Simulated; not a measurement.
# AlN (F-43m): V_N, q = −1

Aim: the structure, spin and electronic states of V_N in AlN (F-43m) with charge −1. The model is a cell of 64 host atoms with 1 N taken out.

Main program and level: unnamed code; plane-wave PAW DFT, r2SCAN; relaxation and single points of a defect supercell at fixed charge in a uniform background.

### 1. The structure

The cell holds 63 atoms: 32 Al and 31 N. Cell: a = 8.739 Å, b = 8.739 Å, c = 8.739 Å, α = 90.0°, β = 90.0°, γ = 90.0°. It derives from AlN (space group F-43m). Nearest the centre at fractional (0.375, 0.375, 0.375): Al11 at 1.89 Å, Al18 at 1.89 Å, Al56 at 1.89 Å, Al33 at 1.89 Å, N30 at 3.09 Å, N22 at 3.09 Å, N5 at 3.09 Å, N6 at 3.09 Å. The cell carries charge −1.

Coordinates:

```xyz
63
Lattice="8.7389 0.0000 0.0000 0.0000 0.0000 -8.7389 0.0000 8.7389 0.0000" Properties=species:S:1:pos:R:3 pbc="T T T"
Al    0.0000    0.0000    0.0000
Al    0.0000    2.1847   -2.1847
Al    2.1847    2.1847    0.0000
Al    2.1847    0.0000   -2.1847
N     1.0924    3.2771   -1.0924
N     1.0924    1.0924   -3.2771
N     3.2771    1.0924   -1.0924
Al    0.0000    4.3695    0.0000
Al    0.0000    6.5542   -2.1847
Al    2.1847    6.5542    0.0000
Al    2.1847    4.3695   -2.1847
N     1.0924    7.6466   -1.0924
N     1.0924    5.4618   -3.2771
N     3.2771    5.4618   -1.0924
N     3.2771    7.6466   -3.2771
Al    0.0000    0.0000   -4.3695
Al    0.0000    2.1847   -6.5542
Al    2.1847    2.1847   -4.3695
Al    2.1847    0.0000   -6.5542
N     1.0924    3.2771   -5.4618
N     1.0924    1.0924   -7.6466
N     3.2771    1.0924   -5.4618
N     3.2771    3.2771   -7.6466
Al    0.0000    4.3695   -4.3695
Al    0.0000    6.5542   -6.5542
Al    2.1847    6.5542   -4.3695
Al    2.1847    4.3695   -6.5542
N     1.0924    7.6466   -5.4618
N     1.0924    5.4618   -7.6466
N     3.2771    5.4618   -5.4618
N     3.2771    7.6466   -7.6466
Al    4.3695    0.0000    0.0000
Al    4.3695    2.1847   -2.1847
Al    6.5542    2.1847    0.0000
Al    6.5542    0.0000   -2.1847
N     5.4618    3.2771   -1.0924
N     5.4618    1.0924   -3.2771
N     7.6466    1.0924   -1.0924
N     7.6466    3.2771   -3.2771
Al    4.3695    4.3695    0.0000
Al    4.3695    6.5542   -2.1847
Al    6.5542    6.5542    0.0000
Al    6.5542    4.3695   -2.1847
N     5.4618    7.6466   -1.0924
N     5.4618    5.4618   -3.2771
N     7.6466    5.4618   -1.0924
N     7.6466    7.6466   -3.2771
Al    4.3695    0.0000   -4.3695
Al    4.3695    2.1847   -6.5542
Al    6.5542    2.1847   -4.3695
Al    6.5542    0.0000   -6.5542
N     5.4618    3.2771   -5.4618
N     5.4618    1.0924   -7.6466
N     7.6466    1.0924   -5.4618
N     7.6466    3.2771   -7.6466
Al    4.3695    4.3695   -4.3695
Al    4.3695    6.5542   -6.5542
Al    6.5542    6.5542   -4.3695
Al    6.5542    4.3695   -6.5542
N     5.4618    7.6466   -5.4618
N     5.4618    5.4618   -7.6466
N     7.6466    5.4618   -5.4618
N     7.6466    7.6466   -7.6466
```

The host's dielectric constants go in as inputs: 4.64 for the electrons alone, 8.51 with the ions, computed on the host (DFPT, PBEsol, on the r2SCAN cell), and a cell off the functional's own equilibrium shifts the ionic part.

The cell's shortest repeat is 8.7 Å.

### 2. Relaxing the atoms, r2SCAN

Random displacements of about 0.05 Å break the site symmetry at the start, so that the relaxation can reach a distorted minimum if there is one. Forces are taken at one point at (¼, ¼, ¼). The cell holds 1 electron more than the neutral one, with a uniform background that keeps it neutral on the whole.

Contents of qm1.relax/input.yaml:

```yaml
crystal:
  lattice:
    - [8.73891982, 0.0, 0.0]
    - [0.0, 0.0, -8.73891982]
    - [0.0, 8.73891982, 0.0]
  atoms:
    - { symbol: Al, position: [0.0, 0.0, 0.0] }
    - { symbol: Al, position: [0.0, 0.25, 0.25] }
    - { symbol: Al, position: [0.25, 0.0, 0.25] }
    - { symbol: Al, position: [0.25, 0.25, 0.0] }
    - { symbol: "N", position: [0.125, 0.125, 0.375] }
    - { symbol: "N", position: [0.125, 0.375, 0.125] }
    - { symbol: "N", position: [0.375, 0.125, 0.125] }
    - { symbol: Al, position: [0.0, 0.0, 0.5] }
    - { symbol: Al, position: [0.0, 0.25, 0.75] }
    - { symbol: Al, position: [0.25, 0.0, 0.75] }
    - { symbol: Al, position: [0.25, 0.25, 0.5] }
    - { symbol: "N", position: [0.125, 0.125, 0.875] }
    - { symbol: "N", position: [0.125, 0.375, 0.625] }
    - { symbol: "N", position: [0.375, 0.125, 0.625] }
    - { symbol: "N", position: [0.375, 0.375, 0.875] }
    - { symbol: Al, position: [0.0, 0.5, 0.0] }
    - { symbol: Al, position: [0.0, 0.75, 0.25] }
    - { symbol: Al, position: [0.25, 0.5, 0.25] }
    - { symbol: Al, position: [0.25, 0.75, 0.0] }
    - { symbol: "N", position: [0.125, 0.625, 0.375] }
    - { symbol: "N", position: [0.125, 0.875, 0.125] }
    - { symbol: "N", position: [0.375, 0.625, 0.125] }
    - { symbol: "N", position: [0.375, 0.875, 0.375] }
    - { symbol: Al, position: [0.0, 0.5, 0.5] }
    - { symbol: Al, position: [0.0, 0.75, 0.75] }
    - { symbol: Al, position: [0.25, 0.5, 0.75] }
    - { symbol: Al, position: [0.25, 0.75, 0.5] }
    - { symbol: "N", position: [0.125, 0.625, 0.875] }
    - { symbol: "N", position: [0.125, 0.875, 0.625] }
    - { symbol: "N", position: [0.375, 0.625, 0.625] }
    - { symbol: "N", position: [0.375, 0.875, 0.875] }
    - { symbol: Al, position: [0.5, 0.0, 0.0] }
    - { symbol: Al, position: [0.5, 0.25, 0.25] }
    - { symbol: Al, position: [0.75, 0.0, 0.25] }
    - { symbol: Al, position: [0.75, 0.25, 0.0] }
    - { symbol: "N", position: [0.625, 0.125, 0.375] }
    - { symbol: "N", position: [0.625, 0.375, 0.125] }
    - { symbol: "N", position: [0.875, 0.125, 0.125] }
    - { symbol: "N", position: [0.875, 0.375, 0.375] }
    - { symbol: Al, position: [0.5, 0.0, 0.5] }
    - { symbol: Al, position: [0.5, 0.25, 0.75] }
    - { symbol: Al, position: [0.75, 0.0, 0.75] }
    - { symbol: Al, position: [0.75, 0.25, 0.5] }
    - { symbol: "N", position: [0.625, 0.125, 0.875] }
    - { symbol: "N", position: [0.625, 0.375, 0.625] }
    - { symbol: "N", position: [0.875, 0.125, 0.625] }
    - { symbol: "N", position: [0.875, 0.375, 0.875] }
    - { symbol: Al, position: [0.5, 0.5, 0.0] }
    - { symbol: Al, position: [0.5, 0.75, 0.25] }
    - { symbol: Al, position: [0.75, 0.5, 0.25] }
    - { symbol: Al, position: [0.75, 0.75, 0.0] }
    - { symbol: "N", position: [0.625, 0.625, 0.375] }
    - { symbol: "N", position: [0.625, 0.875, 0.125] }
    - { symbol: "N", position: [0.875, 0.625, 0.125] }
    - { symbol: "N", position: [0.875, 0.875, 0.375] }
    - { symbol: Al, position: [0.5, 0.5, 0.5] }
    - { symbol: Al, position: [0.5, 0.75, 0.75] }
    - { symbol: Al, position: [0.75, 0.5, 0.75] }
    - { symbol: Al, position: [0.75, 0.75, 0.5] }
    - { symbol: "N", position: [0.625, 0.625, 0.875] }
    - { symbol: "N", position: [0.625, 0.875, 0.625] }
    - { symbol: "N", position: [0.875, 0.625, 0.625] }
    - { symbol: "N", position: [0.875, 0.875, 0.875] }
  host:
    repeats: [2, 2, 2]
    atoms:
      - { symbol: Al, position: [0.0, 0.0, 0.0] }
      - { symbol: Al, position: [0.0, 0.5, 0.5] }
      # ... 6 more atoms of the perfect host
total_charge: -1
basis:
  ecutwfc: 500
  xc_grid: 2
hamiltonian:
  xc: r2scan
  pseudopotentials: { kind: paw, paw: { folder: soft_1 } }
kpoints:
  mp_grid: { grid: [1, 1, 1], shift: [0.25, 0.25, 0.25] }
scf:
  occupations: { method: fixed }
  max_iter: 80
output:
  forces: true
  charged_corrections:
    epsilon: 4.64
    static_epsilon: 8.51
    defect_position: [0.375, 0.375, 0.375]
relax:
  f_tol: 0.02
  max_steps: 80
  random_displacement: { amplitude: 0.05, seed: 5782 }
checkpoint:
  write: "../qm1.relax.run"
  compress: false
  write_wavefunctions: true
  write_every: 100000
```

The run is started by

```
$ dft run input.yaml --threads 4 --pin off --max-ram 7536MiB --backend cpu --events-out ev --progress --plain --runs-dir out
```

Numbers of over 12 decimals in the logs are rounded to 6 here.

Output:

```text
[... repeated set-up lines and file paths are left out, and long positions are rounded to six places ...]
Engine: dft, aarch64-unknown-linux-gnu
Pseudopotentials: kind: paw
Pseudopotential: Al, paw, valence charge 3, recommended cutoff 500 eV (meta_gga), soft_1/Al.paw
Pseudopotential: N, paw, valence charge 5, recommended cutoff 500 eV (meta_gga), soft_1/N.paw
Functional definition: r2SCAN
  parameter k0 = 0.174
  parameter k1 = 0.065
  parameter a1 = 4.9479
  exchange = r2scan_x(k0 = k0, k1 = k1, a1 = a1)
  correlation = r2scan_c
Crystal: 63 atoms, lattice volume = 667.380 Å³
Basis set: ecut = 500 eV, 16879 PW (Γ), exchange–correlation on 128×128×128 points (8 copies of the dense FFT grid, shifted against one another)
Bands: 189, of which v1, the nominal top of the filled ones, is band 126 counted from 1 (125 counted from 0)
Symmetry: 1 space group operations
k-points: 1
Non-local potential: Al, projectors of the file, l = 0: 2, l = 1: 2, l = 2: 1
Non-local potential: N, projectors of the file, l = 0: 2, l = 1: 2, l = 2: 1
PAW form: soft (Blöchl's): semilocal exchange-correlation on the pseudo side does not see the compensation charge
PAW frozen core: Al, regenerated for the run's functional (the file was generated under x = pbe(κ = 0.804, μ = 0.219515), c = pbe(β = 0.066725))
PAW frozen core: N, regenerated for the run's functional (the file was generated under x = pbe(κ = 0.804, μ = 0.219515), c = pbe(β = 0.066725))
PAW one-centre angular grid: Al, 302 points (default); XC on 160 Gauss nodes
PAW one-centre angular grid: N, 302 points (default); XC on 160 Gauss nodes
Initial density: superposition of atomic densities (chi_scale 0.1, normalization cell, long waves kept (reshape's long-wave potential 0.20 eV rms))
Initial wavefunctions: pseudopotential atomic-orbital guess
Functional: x = r2scan, c = r2scan; τ floored in thin density (d = 2e-4 eV/Å³)
SCF iter   1: F=—  HF=-29334.238607 eV  |F-HF|=—  |Δ(HF+E_count)|=         —  Δρ=1.27e-1  dr2=1.35e2  dr2_τ=1.62e1  ethr=3.10e-3  ⟨swp⟩=4.0  Hψ=600  notcnv=0  defer=59
preconditioner: auto → Resta (q_TF=auto, 2.320 Å⁻¹)  ε∞=3.3  [insulator: Δε(μ)=0.048 eV  Ē_g=15.123 eV  n_scr=146 (ndim 8)  ℏωp=22.8 eV  f_vac=0.000  ε∞_Penn≈3.3]
SCF iter   2: F=—  HF=-29303.051225 eV  |F-HF|=—  |Δ(HF+E_count)|=    3.12e1  Δρ=4.59e-2  dr2=9.60e0  dr2_τ=3.10e0  ethr=3.10e-3  ⟨swp⟩=4.0  Hψ=418  notcnv=0  defer=60
SCF iter   3: F=—  HF=-29305.684747 eV  |F-HF|=—  |Δ(HF+E_count)|=    2.63e0  Δρ=2.49e-2  dr2=3.62e0  dr2_τ=1.45e-1  ethr=3.10e-3  ⟨swp⟩=3.0  Hψ=260  notcnv=0  defer=61
SCF iter   4: F=—  HF=-29306.146344 eV  |F-HF|=—  |Δ(HF+E_count)|=   4.62e-1  Δρ=1.18e-2  dr2=1.90e0  dr2_τ=5.61e-2  ethr=1.44e-3  ⟨swp⟩=4.0  Hψ=230  notcnv=0  defer=61
SCF iter   5: F=—  HF=-29305.951216 eV  |F-HF|=—  |Δ(HF+E_count)|=   1.95e-1  Δρ=5.64e-3  dr2=5.22e-1  dr2_τ=2.76e-3  ethr=7.55e-4  ⟨swp⟩=2.0  Hψ=199  notcnv=0  defer=61
SCF iter   6: F=—  HF=-29305.907803 eV  |F-HF|=—  |Δ(HF+E_count)|=   4.34e-2  Δρ=4.06e-3  dr2=2.71e-1  dr2_τ=1.43e-3  ethr=2.07e-4  ⟨swp⟩=2.0  Hψ=132  notcnv=0  defer=60
SCF iter   7: F=—  HF=-29305.929505 eV  |F-HF|=—  |Δ(HF+E_count)|=   2.17e-2  Δρ=7.22e-3  dr2=9.17e-1  dr2_τ=3.65e-3  ethr=1.07e-4  ⟨swp⟩=3.0  Hψ=228  notcnv=0  defer=61  recentre
SCF iter   8: F=—  HF=-29305.892571 eV  |F-HF|=—  |Δ(HF+E_count)|=   3.69e-2  Δρ=1.53e-3  dr2=2.95e-2  dr2_τ=4.14e-4  ethr=1.07e-4  ⟨swp⟩=2.0  Hψ=135  notcnv=0  defer=61
SCF iter   9: F=—  HF=-29305.894482 eV  |F-HF|=—  |Δ(HF+E_count)|=   1.91e-3  Δρ=2.43e-3  dr2=1.03e-1  dr2_τ=2.86e-4  ethr=1.17e-5  ⟨swp⟩=2.0  Hψ=134  notcnv=0  defer=61  recentre
SCF iter  10: F=—  HF=-29305.891071 eV  |F-HF|=—  |Δ(HF+E_count)|=   3.41e-3  Δρ=9.84e-4  dr2=1.30e-2  dr2_τ=1.03e-4  ethr=1.17e-5  ⟨swp⟩=2.0  Hψ=132  notcnv=0  defer=60
SCF iter  11: F=—  HF=-29305.890420 eV  |F-HF|=—  |Δ(HF+E_count)|=   6.51e-4  Δρ=6.28e-4  dr2=6.15e-3  dr2_τ=4.79e-5  ethr=5.14e-6  ⟨swp⟩=2.0  Hψ=135  notcnv=0  defer=60
SCF iter  12: F=—  HF=-29305.890949 eV  |F-HF|=—  |Δ(HF+E_count)|=   5.29e-4  Δρ=9.81e-4  dr2=1.65e-2  dr2_τ=6.31e-5  ethr=2.44e-6  ⟨swp⟩=2.0  Hψ=190  notcnv=0  defer=59  recentre
SCF iter  13: F=—  HF=-29305.890720 eV  |F-HF|=—  |Δ(HF+E_count)|=   2.29e-4  Δρ=4.47e-4  dr2=3.16e-3  dr2_τ=5.90e-6  ethr=2.44e-6  ⟨swp⟩=1.0  Hψ=131  notcnv=0  defer=59
SCF iter  14: F=—  HF=-29305.890691 eV  |F-HF|=—  |Δ(HF+E_count)|=   2.93e-5  Δρ=3.88e-4  dr2=2.61e-3  dr2_τ=5.19e-6  ethr=1.25e-6  ⟨swp⟩=1.0  Hψ=131  notcnv=0  defer=61
SCF iter  15: F=—  HF=-29305.890648 eV  |F-HF|=—  |Δ(HF+E_count)|=   4.34e-5  Δρ=1.26e-4  dr2=2.75e-4  dr2_τ=1.40e-6  ethr=1.04e-6  ⟨swp⟩=1.0  Hψ=131  notcnv=0  defer=61
SCF iter  16: F=—  HF=-29305.890645 eV  |F-HF|=—  |Δ(HF+E_count)|=   2.96e-6  Δρ=3.57e-5  dr2=2.23e-5  dr2_τ=2.21e-7  ethr=1.09e-7  ⟨swp⟩=1.0  Hψ=131  notcnv=0  defer=61
SCF iter  17: F=—  HF=-29305.890645 eV  |F-HF|=—  |Δ(HF+E_count)|=   6.88e-7  Δρ=4.38e-5  dr2=3.36e-5  dr2_τ=1.76e-7  ethr=3.97e-9  ⟨swp⟩=3.0  Hψ=411  notcnv=0
SCF iter  18: F=-29305.890645 eV  HF=-29305.890645 eV  |F-HF|=2.89e-7  |Δ(HF+E_count)|=   6.05e-7  Δρ=6.59e-6  dr2=7.58e-7  dr2_τ=3.47e-8  ethr=3.97e-9  ⟨swp⟩=2.0  Hψ=419  notcnv=0
SCF 1 converged in 18 iterations: F = -29305.890645 eV  dr2 = 7.58e-7
  greatest PAW one-centre occupation: 0.804 electrons in one spin orbital (limit 2), on the N atom at site 6 (counted from 0), in its partial waves of l = 0
relax step   1: F+E_penalty+E_count = -29305.89064452 eV  Δ(F+E_penalty+E_count) = +0.000e0 eV  max|allowed force component| = 1.852e0 eV/Å  Δτ_max = 0.0000 Å  (18 SCF iters, dr2 threshold 1.00e-5 eV, accepted)
[... the SCF cycles and remarks between the steps are left out from here to the last step ...]
relax step   2: F+E_penalty+E_count = -29307.31169410 eV  Δ(F+E_penalty+E_count) = -1.421e0 eV  max|allowed force component| = 1.106e0 eV/Å  Δτ_max = 0.1216 Å  (6 SCF iters, dr2 threshold 1.00e-4 eV, accepted)
relax step   3: F+E_penalty+E_count = -29307.87321992 eV  Δ(F+E_penalty+E_count) = -5.615e-1 eV  max|allowed force component| = 5.367e-1 eV/Å  Δτ_max = 0.1122 Å  (6 SCF iters, dr2 threshold 7.65e-5 eV, accepted)
relax step   4: F+E_penalty+E_count = -29307.96126083 eV  Δ(F+E_penalty+E_count) = -8.804e-2 eV  max|allowed force component| = 3.313e-1 eV/Å  Δτ_max = 0.0510 Å  (5 SCF iters, dr2 threshold 6.78e-5 eV, accepted)
relax step   5: F+E_penalty+E_count = -29308.02082148 eV  Δ(F+E_penalty+E_count) = -5.956e-2 eV  max|allowed force component| = 3.316e-1 eV/Å  Δτ_max = 0.0449 Å  (5 SCF iters, dr2 threshold 2.58e-5 eV, accepted)
relax step   6: F+E_penalty+E_count = -29307.96742914 eV  Δ(F+E_penalty+E_count) = +5.339e-2 eV  max|allowed force component| = 1.151e0 eV/Å  Δτ_max = 0.1956 Å  (6 SCF iters, dr2 threshold 4.19e-5 eV, rejected (line search))
relax step   7: F+E_penalty+E_count = -29308.18489014 eV  Δ(F+E_penalty+E_count) = -1.641e-1 eV  max|allowed force component| = 5.286e-1 eV/Å  Δτ_max = 0.0834 Å  (8 SCF iters, accepted)
relax step   8: F+E_penalty+E_count = -29308.27505693 eV  Δ(F+E_penalty+E_count) = -9.017e-2 eV  max|allowed force component| = 4.616e-1 eV/Å  Δτ_max = 0.0928 Å  (5 SCF iters, dr2 threshold 1.00e-4 eV, accepted)
relax step   9: F+E_penalty+E_count = -29308.33548555 eV  Δ(F+E_penalty+E_count) = -6.043e-2 eV  max|allowed force component| = 3.042e-1 eV/Å  Δτ_max = 0.0332 Å  (4 SCF iters, dr2 threshold 1.00e-4 eV, accepted)
relax step  10: F+E_penalty+E_count = -29308.35443974 eV  Δ(F+E_penalty+E_count) = -1.895e-2 eV  max|allowed force component| = 2.035e-1 eV/Å  Δτ_max = 0.0731 Å  (5 SCF iters, dr2 threshold 4.02e-5 eV, accepted)
relax step  11: F+E_penalty+E_count = -29308.36981372 eV  Δ(F+E_penalty+E_count) = -1.537e-2 eV  max|allowed force component| = 2.686e-2 eV/Å  Δτ_max = 0.0236 Å  (4 SCF iters, dr2 threshold 1.80e-5 eV, accepted)
SCF iter   1: F=—  HF=-29308.369762 eV  |F-HF|=—  |Δ(HF+E_count)|=         —  Δρ=1.90e-4  dr2=3.67e-4  dr2_τ=5.86e-4  ethr=7.16e-7  ⟨swp⟩=4.0  Hψ=371  notcnv=0  defer=61
SCF iter   2: F=—  HF=-29308.369709 eV  |F-HF|=—  |Δ(HF+E_count)|=   5.27e-5  Δρ=9.55e-5  dr2=5.98e-5  dr2_τ=1.96e-6  ethr=1.45e-7  ⟨swp⟩=2.0  Hψ=199  notcnv=0  defer=58
SCF iter   3: F=—  HF=-29308.370207 eV  |F-HF|=—  |Δ(HF+E_count)|=   4.98e-4  Δρ=3.55e-5  dr2=8.87e-6  dr2_τ=6.72e-7  ethr=2.37e-8  ⟨swp⟩=2.0  Hψ=223  notcnv=0  defer=58
SCF iter   4: F=—  HF=-29308.370208 eV  |F-HF|=—  |Δ(HF+E_count)|=   6.59e-7  Δρ=8.69e-6  dr2=4.37e-7  dr2_τ=4.53e-8  ethr=3.52e-9  ⟨swp⟩=2.0  Hψ=223  notcnv=0  defer=58
SCF iter   5: F=-29308.370208 eV  HF=-29308.370208 eV  |F-HF|=1.38e-8  |Δ(HF+E_count)|=   1.83e-7  Δρ=3.30e-6  dr2=6.43e-8  dr2_τ=1.05e-8  ethr=3.97e-11  ⟨swp⟩=4.0  Hψ=540  notcnv=0
SCF 12 converged in 5 iterations: F = -29308.370208 eV  dr2 = 6.43e-8
relax step  12: F+E_penalty+E_count = -29308.37020801 eV  Δ(F+E_penalty+E_count) = -3.943e-4 eV  max|allowed force component| = 1.836e-2 eV/Å  Δτ_max = 0.0035 Å  (5 SCF iters, accepted)
NSCF: frozen V_eff on 1 k-points
the band table was solved once a step of the walk had ended and its energy, with any forces and stress, was formed, with the checks that follow a solve (1079 applications of the Hamiltonian). They found nothing against the state; [...]
iter 1 solved again at ethr=2.57e-11 eV; its pass at ethr=3.10e-3 eV (dr2=6.47e-8 eV) is discarded
SCF iter   1: F=—  HF=-29308.370208 eV  |F-HF|=—  |Δ(HF+E_count)|=         —  Δρ=3.30e-6  dr2=6.43e-8  dr2_τ=1.05e-8  ethr=2.57e-11  ⟨swp⟩=1.0  Hψ=527  notcnv=0
SCF iter   2: F=-29308.370208 eV  HF=-29308.370208 eV  |F-HF|=7.80e-9  |Δ(HF+E_count)|=   2.92e-9  Δρ=1.34e-6  dr2=1.10e-8  dr2_τ=1.46e-9  ethr=2.55e-11  ⟨swp⟩=3.0  Hψ=445  notcnv=0
SCF 13 converged in 2 iterations: F = -29308.370208 eV  dr2 = 1.10e-8
NSCF: frozen V_eff on 1 k-points
the band table was solved once a step of the walk had ended and its energy, with any forces and stress, was formed, with the checks that follow a solve (753 applications of the Hamiltonian). They found nothing against the state; [...]
SCF converged after 2 iterations
Free energy (F): -29308.370208 eV
Harris-Foulkes:  -29308.370208 eV  (|F-HF|=7.80e-9)
Internal energy: -29308.370208 eV  (E = F + TS)
E sigma→0 (E₀):  -29308.370208 eV
Fermi energy:    10.014533 eV
--- Per-component energies (eV) ---
  E_band       = 349.824787
  E_kinetic    = 4921.948504
  E_local      = -6722.813404  (includes V_loc(G=0)·N_el)
  E_nonlocal   = 1364.666088
  E_hartree    = 2525.096668
  E_xc         = -3026.385771
  E_vxc        = -3694.588310  (∫ρ·V_xc dr)
  E_paw        = -19229.772435  (= ΣΔE_a)
  E_vpaw       = -766.351496  (= ΣTr[D̂ρ^β])
  E_aug_tail   = -0.000069  (compensation charges beyond the density's cutoff)
  E_vtau       = 196.769934  (kinetic-family band-sum trace: ∫τ·v_τ [+ j·A + Jᵃ·Aᵃ] dr)
  E_ewald      = -9138.269821
  E_core_change = -2.839968  (= ΣΔE_core)
  E_smearing   = -0.000000  (= −TS)
  E_closure    = 0.000000  (closes the sum)
  E_deformation_potential = -17.033716  (in the stress; not in F)
  Σ components = -29308.370208   (vs F -29308.370208, Δ=0.00e0)
--- Forces (eV/Å), atoms counted from 1 ---
  atom   1  Al     0.00020241     0.00312117    -0.00122205
  atom   2  Al     0.00385151     0.00034330    -0.00182824
  [... 2 atoms left out ...]
  atom   5  N      0.00134783     0.00765443    -0.00218091
  atom   6  N     -0.00963180     0.00089876    -0.00077775
  [... 4 atoms left out ...]
  atom  11  Al    -0.00861645    -0.01077464     0.00383049
  [... 1 atom left out ...]
  atom  13  N      0.01119354    -0.00409204     0.00048503
  atom  14  N     -0.00267509    -0.00281762    -0.00939629
  [... 3 atoms left out ...]
  atom  18  Al     0.01335307     0.00285188     0.01366937
  [... 3 atoms left out ...]
  atom  22  N     -0.00392039     0.00263867    -0.00995722
  [... 7 atoms left out ...]
  atom  30  N      0.00135205    -0.00425925     0.01106204
  [... 2 atoms left out ...]
  atom  33  Al    -0.00942022     0.00167188    -0.01835523
  [... 22 atoms left out ...]
  atom  56  Al     0.00299153    -0.01506683    -0.00016926
  [... 7 atoms left out ...]
  max |Σ_I F_I| component: 7.71e-3 eV/Å
--- Charged-cell corrections in eV (Makov–Payne, q = -1.000 e, ε = 8.510) ---
  F (periodic)     = -29308.370208  (uncorrected; the corrections below are reported, never added to it)
  E_corr1          = +0.274688  (monopole, q²α_M/2εL)
  F Makov-Payne    = -29308.095520  (F + E_corr1; no measured alignment; for a localised charge, not one spread in a band: unchecked)
  no potential alignment in this run, which stands beside a crystal: run the host's input off dft write-host-input, and read the two finished runs by dft place-levels (neither reads a slab, a wire or a sheet, whose cell leaves a vacuum)
--- Band table (eV) ---
  k-point 0: bands = ["-8.9234", "-8.4054", "-8.3798", "-8.3014", [... 181 left out ...] "18.1745", "18.2499", "18.3253", "18.4455"]
--- Relaxed structure (12 steps of the walk, 11 accepted, 0 SCFs on fresh bases) ---
  F+E_penalty+E_count = -29308.37020801 eV   max|allowed force component| = 1.836e-2 eV/Å
  atoms:
    - { symbol: Al, position: [0.000415, 3.8157936950614954e-5, 0.000884] }
    - { symbol: Al, position: [0.001425, 0.251272, 0.250512] }
    [... 2 atoms left out ...]
    - { symbol: N, position: [0.133088, 0.132739, 0.377426] }
    - { symbol: N, position: [0.117580, 0.373813, 0.119838] }
    [... 4 atoms left out ...]
    - { symbol: Al, position: [0.264501, 0.264113, 0.512475] }
    [... 1 atom left out ...]
    - { symbol: N, position: [0.118461, 0.376247, 0.628240] }
    - { symbol: N, position: [0.376634, 0.118104, 0.628243] }
    [... 3 atoms left out ...]
    - { symbol: Al, position: [0.261931, 0.486695, 0.235984] }
    [... 3 atoms left out ...]
    - { symbol: N, position: [0.376366, 0.631177, 0.120680] }
    [... 7 atoms left out ...]
    - { symbol: N, position: [0.374361, 0.633143, 0.629303] }
    [... 2 atoms left out ...]
    - { symbol: Al, position: [0.487034, 0.261532, 0.235996] }
    [... 22 atoms left out ...]
    - { symbol: Al, position: [0.488622, 0.488279, 0.514884] }
    [... 7 atoms left out ...]
```

It took 89 s on 4 threads of Arm Neoverse V2, shared host; peak memory 1.3 GiB; 5.6 min of CPU time.

[end of part 1 of 2]

[Logs are printed without paths, hosts, clocks, repeated set-up lines and the standing remarks that a program may print on its own settings, such as how far it seeks lower states.]

[Hosts, paths, dates, database ids (printed as entryN), source tags and the programs' standing remarks are cut or masked in the printed files.]

[A defect's name tells the site on which it was built; relaxed atoms can leave that site.]

[For some hosts the program warned that the k-mesh of the response run may be too coarse for force constants and the static dielectric constant; such warnings are not shown here.]
